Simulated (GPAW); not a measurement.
## How the form of the self-energy moves the gap of TiO2 (Rutile)

How much does the gap of TiO2 (Rutile) depend on the approximation to the self-energy?

Calculated with GPAW 26.7.0; LDA and many-body steps on it, plane waves.

**The experiments to reproduce.**

- Gap 3.05 eV: band gap; bulk crystal (literature experimental value) (quoted in “Hydrogen related defects in titanium dioxide at the interface to palladium”, 2021, arxiv:2112.05953).

- Gap 3.09 ± 0.06 eV: optical gap from Tauc plot assuming indirect allowed transition; UV/vis diffuse reflectance, Kubelka-Munk and Tauc analysis; film (30 nm ALD shell on quartz particles, grown at 200 C, annealed in air at 500 C; rutile-rich with some anatase) on SiO2 (quartz particles) (“Defect-Mediated Crystallization of the Particulate TiO2 Photocatalyst Grown by Atomic Layer Deposition”, 2024, pmc:11726664).

- Gap 3.28 eV: optical bandgap after anatase to rutile transformation; spectroscopic ellipsometry; film (polycrystalline sol-gel film on Si(100), annealed at high temperature below 800 °C) (“Photocatalytic Performance of Sol-Gel Prepared TiO2 Thin Films Annealed at Various Temperatures”, 2023, pmc:10419699).

- Gap 3.03 eV: experimental band gap, quoted; bulk crystal (quoted in “Polaron-induced phonon localization and stiffening in rutile TiO2”, 2016, arxiv:1612.05679).

## 1. The structure

It takes space group P4_2/mnm (No. 136, tetragonal). The conventional cell has a = 4.592 Å, b = 4.592 Å, c = 2.957 Å, α = 90.00°, β = 90.00°, γ = 90.00°. Nearest to Ti lie 6 O at 1.95 to 1.98 Å. Nearest to O lie 3 Ti at 1.95 to 1.98 Å. Farther neighbours and most contacts between anions are not listed.

Coordinates:

```cif
data_structure
_symmetry_space_group_name_H-M 'P 1'
_symmetry_Int_Tables_number 1
_cell_length_a 4.5922
_cell_length_b 4.5922
_cell_length_c 2.9574
_cell_angle_alpha 90.000
_cell_angle_beta 90.000
_cell_angle_gamma 90.000
_cell_volume 62.37
loop_
_atom_site_label
_atom_site_type_symbol
_atom_site_fract_x
_atom_site_fract_y
_atom_site_fract_z
_atom_site_occupancy
Ti1 Ti 0.00000 0.00000 0.00000 1
Ti2 Ti 0.50000 0.50000 0.50000 1
O3 O 0.30496 0.30496 0.00000 1
O4 O 0.19504 0.80496 0.50000 1
O5 O 0.69504 0.69504 0.00000 1
O6 O 0.80496 0.19504 0.50000 1
```

The cell and positions come from the Crystallography Open Database and are kept as given unless a step says otherwise.

## 2. Empty states on the mesh, 4×4×6 mesh, 151 bands

This step: GPAW 26.7.0; DFT, LDA, plane waves, PAW.

The sums over transitions need many empty states on a uniform mesh; this step solves for them.

run.py

```python
import json
import numpy as np
from gpaw.mpi import world
from gpaw import GPAW

calc = GPAW('gs.gpw').fixed_density(kpts={'size': (4, 4, 6), 'gamma': True},
    parallel={'domain': 1, 'band': 1},
    txt='nscf.txt')
calc.diagonalize_full_hamiltonian(nbands=151)
calc.write('full.gpw', mode='all')
res = {}
kpts = calc.get_ibz_k_points()
res['kpts'] = kpts
res['eigenvalues'] = [calc.get_eigenvalues(kpt=k) for k in range(len(kpts))]
res['n_electrons'] = calc.get_number_of_electrons()

if world.rank == 0:
    with open('result.json', 'w') as f:
        json.dump(res, f, default=lambda x: x.tolist())
```

On the command line:

```sh
> mpirun -n 4 gpaw python run.py
```

Numbers of over 12 decimals in the logs are rounded to 6 here.

The log of the run:

```text
Diagonalizing LCAO Hamiltonian
Converting LCAO to pw mode
convergence criteria:
- Maximum integral of absolute [eigenst]ate change: 4e-08 eV^2 / valence electron
maximum number of iterations: 100

SCF iterations
|iter     |     time |      energy | eigst |  dens |
|iter:   1|  |             | +0.17 |       |
|iter:   2|  |             | -1.80 |       |
|iter:   3|  |             | -3.05 |       |
[...]
|iter:   7|  |             | -6.40 |       |
|iter:   8|  |             | -7.14 |       |
|iter:   9|  |             | -7.52c|       |
SCF steps: 9
  __  _  _
 | _ |_)|_||  |
 |__||  | ||/\| - 26.7.0

Input parameters:
  mode=PW(ecut=600.0),
  convergence={'density': 1e-06, 'bands': -3},
  gpts=array([27, 27, 18]),
  kpts=MonkhorstPack(size=(4, 4, 6), gamma=True),
  maxiter=100,
  nbands=33,
  occupations=Occupations(name='fermi-dirac', width=0.001, fixmagmom=False),
  parallel={'domain': 1, 'band': 1},
  xc=XC(name='LDA')
Matrix size: 2092x2092
# Writing to full.gpw (mode='all')
  [... matrices ...]

timing:  # [seconds]
  Total: 53.547  # ━━━━━━━━━━━━━━━━━━━━━━━━━━━━━━━━━━━━━━━━━━━━━━━━━━━━━━━━━━
```

Elapsed: 63 s, on 4 MPI ranks of Arm Neoverse V2, shared host; peak memory 2.2 GiB.

This step gave:

```yaml
gap: 1.823 eV
k_of_the_valence_top: 0, 0, 0
k_of_the_conduction_bottom: 0, 0, 0
least_direct_gap: 1.823 eV
k_points_computed: 28
lowest_point_of_the_top_converged_band_above_the_valence_top: 82.0732 eV
```

On this mesh the gap is 1.823 eV.

## 3. G0W0, Godby-Needs plasmon pole

G0W0 replaces the xc potential by the self-energy, built once from these orbitals. Only a window of levels is corrected, while the sums run over the empty bands that the input names.

This step: G0W0 with a vertex from the rALDA kernel on LDA, plane waves, PAW.

run.py

```python
import json
import numpy as np
from gpaw.mpi import world
from gpaw.response.g0w0 import G0W0

gw = G0W0('full.gpw',
    filename='gw',
    kpts=[0],
    bands=(22, 26),
    ecut=100,
    nbands=141,
    integrate_gamma='WS',
    ppa=True,
    xc='rALDA',
    fxc_mode=None,
    fxc_modes=['GWP', 'GWS', 'GWG'],
    do_GW_too=True)
gw.calculate()
res = {mode: {k: v for k, v in r.items() if k != 'sigma_eskwn'}
       for mode, r in gw.all_results.items()}

if world.rank == 0:
    with open('result.json', 'w') as f:
        json.dump(res, f, default=lambda x: x.tolist())
```

On the command line:

```sh
> mpirun -n 4 gpaw python run.py
```

The log of the run:

```text
Using integrator: PointIntegrator
FrequencyGridDescriptor(from 0.000+0.000j to 0.000+27.211j eV, 2 points)
Nonperiodic BCs:  [False False False]
Using integrator: PointIntegrator
FrequencyGridDescriptor(from 0.000+0.000j to 0.000+27.211j eV, 2 points)
Nonperiodic BCs:  [False False False]
  ___  _ _ _
 |   || | | |
 | | || | | |
 |__ ||_____|
 |___|

BZ k-points: Symmetries present (total): 8

  [... matrices ...]
96 k-points: 4 x 4 x 6 Monkhorst-Pack grid + [1/8,1/8,1/12]
28 k-points in the irreducible part of the Brillouin zone
       k-points in crystal coordinates                weights
   0:     0.00000000    0.00000000    0.00000000          1/96
   1:     0.00000000    0.00000000    0.16666667          2/96
   2:     0.00000000    0.00000000    0.33333333          2/96
   3:     0.00000000    0.00000000    0.50000000          1/96
   4:     0.25000000   -0.25000000    0.00000000          2/96
   5:     0.25000000   -0.25000000    0.16666667          4/96
   6:     0.25000000   -0.25000000    0.33333333          4/96
   7:     0.25000000   -0.25000000    0.50000000          2/96
   8:     0.25000000    0.00000000    0.00000000          4/96
   9:     0.25000000    0.00000000    0.16666667          8/96
          ...
  27:     0.50000000    0.50000000    0.50000000          1/96

Distributing spins, k-points and bands (1 x 1 x 4) over 4 processes
Number of blocks: 1

Quasi particle states:
k-points (IBZ indices): [0]
Band range: (22, 26)
  [... matrices ...]
Computational parameters:
Plane wave cut-off: 100 eV
Number of bands: 141
Coulomb cutoff: None
Broadening: 0.1 eV

fxc modes: GW, GWG, GWP, GWS
Kernel: rALDA
Using Godby-Needs plasmon-pole approximation:
  Fitting energy: i*E0, E0 = 1.000 Hartree
Summing all q:

Calculating screened Coulomb potential
No Coulomb truncation
FrequencyGridDescriptor(from 0.000+0.000j to 0.000+27.211j eV, 2 points)
Removing empty qpoint cache files...

Calculating chi0 body with:
    Ground state adapter containing:
    Number of spins: 1
    Number of kpoints: 96
    Number of irreducible kpoints: 28
    Number of completely occupied states: 24
    Number of partially occupied states: 24
    Occupied states memory: 4.805419921875 M / cpu

    Linear response parametrization:
    q_c: [0.0, 0.0, 1.3877787807814457e-17]
    Number of frequency points: 2
    Planewave cutoff: 100.0
    Number of bands: 141
    Number of planewaves: 145
    Broadening (eta): 1e-06
    comm.size: 4
    kncomm.size: 4
    blockcomm.size: 1

    Memory estimate of potentially large arrays:
        chi0_wGG: 0.641632 M / cpu
Integrating chi0 body.

Symmetries of q_c:
    Direct symmetries (Uq -> q): 8
    Indirect symmetries (TUq -> q): 0
In total 8 allowed symmetries.

  [... matrices ...]
28 groups of equivalent kpoints. 70.833333% reduction.

Integral kind: response function
Integrating chi0 head and wings.

Symmetries of q_c:
    Direct symmetries (Uq -> q): 8
    Indirect symmetries (TUq -> q): 0
In total 8 allowed symmetries.

  [... matrices ...]
28 groups of equivalent kpoints. 70.833333% reduction.

Integral kind: response function wings
Calculating rALDA kernel at 100.0 eV cutoff
q point 0 complete
q point 1 complete
q point 2 complete
q point 3 complete
q point 4 complete
q point 5 complete
[...]
q point 10 complete
q point 11 complete
q point 12 complete
[... the further q-points ...]

Results:
f:      Occupation numbers
eps:     KS-eigenvalues [eV]
vxc:     KS vxc [eV]
exx:     Exact exchange [eV]
sigma:   Self-energies [eV]
dsigma:  Self-energy derivatives
Z:       Renormalization factors
qp:      QP-energies [eV]

k-point 0 (0): (0.000, 0.000, 0.000)                GWP
band       f     eps     vxc     exx   sigma  dsigma       Z      qp
                                                                  GWP
  22   1.000   4.837 -21.719 -26.023   4.765  -0.327   0.754   5.185
  23   1.000   5.283 -21.477 -25.959   4.958  -0.339   0.747   5.638
  24   0.000   7.106 -22.022 -13.410  -6.053  -0.318   0.759   9.048
  25   0.000   7.394 -21.601 -13.352  -5.831  -0.316   0.760   9.231
                                                                  GWS
  22   1.000   4.837 -21.719 -26.023   4.503  -0.295   0.772   4.991
  23   1.000   5.283 -21.477 -25.959   4.718  -0.306   0.766   5.464
[...]
GWG
[...]
GW
[...]
23   1.000   5.283 -21.477 -25.959   4.783  -0.321   0.757   5.511
  24   0.000   7.106 -22.022 -13.410  -5.900  -0.307   0.765   9.180
  25   0.000   7.394 -21.601 -13.352  -5.694  -0.306   0.766   9.350
```

The job ended after 9.3 min (4 MPI ranks; peak memory 3.6 GiB).

Numbers from this step:

- gap with the vertex in the polarisability: 3.410 eV
- gap with the vertex in the self-energy: 3.923 eV
- gap with the vertex in both: 3.677 eV
- G0W0 gap on the points computed: 3.669 eV
- least direct G0W0 gap on the computed points: 3.669 eV
- Z at the valence top: 0.7569
- Z at the conduction bottom: 0.7648
- starting gap on the mesh: 1.823 eV
- k of the valence top: 0, 0, 0
- k of the conduction bottom: 0, 0, 0

The gap on the mesh goes from 1.82 eV to 3.67 eV, a correction of +1.85 eV.

## 4. G0W0 with rALDA vertex

Edit run.py of step 3 so:

```diff
@@ -9,4 +9,4 @@
     bands=(22, 26),
-    ecut=100,
-    nbands=141,
+    ecut=60,
+    nbands=65,
     integrate_gamma='WS',
@@ -14,5 +14,3 @@
     xc='rALDA',
-    fxc_mode=None,
-    fxc_modes=['GWP', 'GWS', 'GWG'],
-    do_GW_too=True)
+    fxc_mode='GWG')
 gw.calculate()
```

On the command line:

```sh
> mpirun -n 4 gpaw python run.py
```

The log of the run:

```text
Using integrator: PointIntegrator
FrequencyGridDescriptor(from 0.000+0.000j to 0.000+27.211j eV, 2 points)
Nonperiodic BCs:  [False False False]
Using integrator: PointIntegrator
FrequencyGridDescriptor(from 0.000+0.000j to 0.000+27.211j eV, 2 points)
Nonperiodic BCs:  [False False False]
  ___  _ _ _
 |   || | | |
 | | || | | |
 |__ ||_____|
 |___|

BZ k-points: Symmetries present (total): 8

  [... matrices ...]
96 k-points: 4 x 4 x 6 Monkhorst-Pack grid + [1/8,1/8,1/12]
28 k-points in the irreducible part of the Brillouin zone
       k-points in crystal coordinates                weights
   0:     0.00000000    0.00000000    0.00000000          1/96
   1:     0.00000000    0.00000000    0.16666667          2/96
   2:     0.00000000    0.00000000    0.33333333          2/96
[...]
9:     0.25000000    0.00000000    0.16666667          8/96
          ...
  27:     0.50000000    0.50000000    0.50000000          1/96

Distributing spins, k-points and bands (1 x 1 x 4) over 4 processes
Number of blocks: 1

Quasi particle states:
k-points (IBZ indices): [0]
Band range: (22, 26)
  [... matrices ...]
Computational parameters:
Plane wave cut-off: 60 eV
Number of bands: 65
Coulomb cutoff: None
Broadening: 0.1 eV

fxc modes: GWG
Kernel: rALDA
Using Godby-Needs plasmon-pole approximation:
  Fitting energy: i*E0, E0 = 1.000 Hartree
Summing all q:

Calculating screened Coulomb potential
No Coulomb truncation
FrequencyGridDescriptor(from 0.000+0.000j to 0.000+27.211j eV, 2 points)
Removing empty qpoint cache files...

Calculating chi0 body with:
    Ground state adapter containing:
    Number of spins: 1
    Number of kpoints: 96
    Number of irreducible kpoints: 28
    Number of completely occupied states: 24
    Number of partially occupied states: 24
    Occupied states memory: 4.805419921875 M / cpu

    Linear response parametrization:
    q_c: [0.0, 0.0, 1.3877787807814457e-17]
    Number of frequency points: 2
    Planewave cutoff: 60.0
    Number of bands: 65
    Number of planewaves: 67
    Broadening (eta): 1e-06
    comm.size: 4
    kncomm.size: 4
    blockcomm.size: 1

    Memory estimate of potentially large arrays:
        chi0_wGG: 0.136993 M / cpu
Integrating chi0 body.

Symmetries of q_c:
    Direct symmetries (Uq -> q): 8
    Indirect symmetries (TUq -> q): 0
In total 8 allowed symmetries.

  [... matrices ...]
28 groups of equivalent kpoints. 70.833333% reduction.

Integral kind: response function
Integrating chi0 head and wings.

Symmetries of q_c:
    Direct symmetries (Uq -> q): 8
    Indirect symmetries (TUq -> q): 0
In total 8 allowed symmetries.

  [... matrices ...]
28 groups of equivalent kpoints. 70.833333% reduction.

Integral kind: response function wings
Calculating rALDA kernel at 60.0 eV cutoff
q point 0 complete
q point 1 complete
q point 2 complete
[...]
q point 11 complete
q point 12 complete
[... the further q-points ...]

Results:
f:      Occupation numbers
eps:     KS-eigenvalues [eV]
vxc:     KS vxc [eV]
exx:     Exact exchange [eV]
sigma:   Self-energies [eV]
dsigma:  Self-energy derivatives
Z:       Renormalization factors
qp:      QP-energies [eV]

k-point 0 (0): (0.000, 0.000, 0.000)                GWG
band       f     eps     vxc     exx   sigma  dsigma       Z      qp
                                                                  GWG
  22   1.000   4.837 -21.719 -26.023   4.957  -0.312   0.762   5.335
  23   1.000   5.283 -21.477 -25.959   5.108  -0.323   0.756   5.756
  24   0.000   7.106 -22.022 -13.410  -5.428  -0.309   0.764   9.538
  25   0.000   7.394 -21.601 -13.352  -5.228  -0.307   0.765   9.706
```

Wall time 2.5 min (4 MPI ranks); peak memory 2.1 GiB; 10 min of CPU time.

Numbers from this step:

| Item | Value |
| --- | --- |
| quasiparticle gap on the points computed | 3.782 eV |
| least direct quasiparticle gap on the computed points | 3.782 eV |
| Z at the valence top | 0.7556 |
| Z at the conduction bottom | 0.7638 |
| starting gap on the mesh | 1.823 eV |
| k of the valence top | 0, 0, 0 |
| k of the conduction bottom | 0, 0, 0 |

Against G0W0 in GPAW (4×4×6 mesh, 141 bands, screening to 100 eV, Godby-Needs plasmon pole), the gap moves by +0.113 eV.

## 5. Side by side

Times are wall times on 4 MPI ranks of Arm Neoverse V2, shared host, good to a factor of about two.

| run | mesh | bands | screening cutoff (eV) | DFT gap (eV) | gap on the mesh (eV) | direct (eV) | time |
| --- | --- | --- | --- | --- | --- | --- | --- |
| G0W0, Godby-Needs plasmon pole | 4×4×6 | 141 | 100 | 1.823 | 3.669 | 3.669 | 9.3 min |
| G0W0 with rALDA vertex | 4×4×6 | 65 | 60 | 1.823 | 3.782 | 3.782 | 2.5 min |

## 6. Results

```yaml
g0w0_godby_needs_plasmon_pole: 3.669 eV
g0w0_with_ralda_vertex: 3.782 eV
known_limits: not at the basis limit
```

What this shows: G0W0 with rALDA vertex: +0.113 eV against G0W0, Godby-Needs plasmon pole, at other bands or cutoff, so not like for like. With the rALDA kernel as a vertex the gap is 3.41 eV (in the polarisability), 3.92 eV (in the self-energy) and 3.68 eV (in both), against 3.67 eV without. Against experiment, by G0W0, Godby-Needs plasmon pole: the gap of 3.67 eV lies +0.62 eV from the measured 3.05 eV (kind not stated, quoted 2021); the gap of 3.67 eV lies +0.58 eV from the measured 3.09 ± 0.06 eV (indirect, on SiO2 (quartz particles), 2024); the gap of 3.67 eV lies +0.39 eV from the measured 3.28 eV (optical, 2023); the gap of 3.67 eV lies +0.64 eV from the measured 3.03 eV (kind not stated, quoted 2016). An exciton line or allowed optical edge lies below the quasiparticle gap by the binding energy; a forbidden edge can push the onset above it. These are gaps on the mesh, at modest bands and cutoff. The calculation has static nuclei and no excitons; a measured gap holds zero-point and thermal motion, which mostly lowers it. Bands and cutoff are finite, so the gap is not at the basis limit. The miss can reach some tenths of an eV and take either sign; the mesh is an error of its own. These stock PAW sets were not made for GW. In the G0W0 runs levels were corrected at 1 k point alone, so a gap called «on the mesh» is the least over those, and an edge elsewhere would be missed.

[Paths, hosts, dates, memory and timing lines, banners, echoed tables and standing remarks are left out of the program output.]

[Logs are printed without paths, hosts, clocks, repeated set-up lines and the standing remarks that a program may print on its own settings, such as how far it seeks lower states.]

[Runs of the session that timed out or met a known fault of the program may be left out.]

[Hosts, paths, dates, database ids (printed as entryN), source tags and the programs' standing remarks are cut or masked in the printed files.]
